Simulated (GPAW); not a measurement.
CsSnBr3 (Pm-3m), treated twice.

```xyz
5
Lattice="5.8390 0.0000 0.0000 0.0000 5.8390 0.0000 0.0000 0.0000 5.8390" Properties=species:S:1:pos:R:3 pbc="T T T"
Cs    0.0000    0.0000    0.0000
Sn    2.9195    2.9195    2.9195
Br    2.9195    0.0000    2.9195
Br    2.9195    2.9195    0.0000
Br    0.0000    2.9195    2.9195
```

The cell and positions are those that the Materials Project relaxed with its own functionals (PBE, PBE+U or r2SCAN), kept fixed. Spin-orbit coupling is left out unless a run names it.

The first (GPAW, G0W0 on PBE, PAW, 4×4×4 mesh, 323 bands, screening to 80 eV, Godby-Needs plasmon pole) moved the gap on the mesh from 0.48 eV to 0.84 eV.

Question: What gap does the second give (GPAW, G0W0 with rALDA vertex on PBE, PAW, 4×4×4 mesh, 150 bands, screening to 48 eV, Godby-Needs plasmon pole)?

0.87 eV, that is +0.03 eV from the first. 

These stock PAW sets were not made for GW; the filled d or f shell of Br lies in the frozen core, which bears on start and correction.

In the G0W0 with rALDA vertex run levels were corrected at 2 k points alone, so a gap called «on the mesh» is the least over those, and an edge elsewhere would be missed.

Measured cost of this study's runs, whether or not they are used above (GPAW, PBE, CsSnBr3, 5 atoms, k-mesh 4×4×4, cutoff 450 eV), all on 8 MPI ranks of Intel Xeon Platinum 8488C (Sapphire Rapids), shared host:

| run | bands | screening cutoff | frequencies | wall time |
| --- | --- | --- | --- | --- |
| states at fixed density | 333 | – | – | 2.3 min |
| GW | 323 | 80 eV | plasmon pole | 26 min |
| GW | 150 | 48 eV | plasmon pole | 5.3 min |

Each time is that of one step. Some steps read the files of earlier runs, which need not all be listed here.

[Paths, hosts, dates, memory and timing lines, banners, echoed tables and standing remarks are left out of the program output.]

[Logs are printed without paths, hosts, clocks, repeated set-up lines and the standing remarks that a program may print on its own settings, such as how far it seeks lower states.]

[Runs of the session that timed out or met a known fault of the program may be left out.]

[Hosts, paths, dates, database ids (printed as entryN), source tags and the programs' standing remarks are cut or masked in the printed files.]
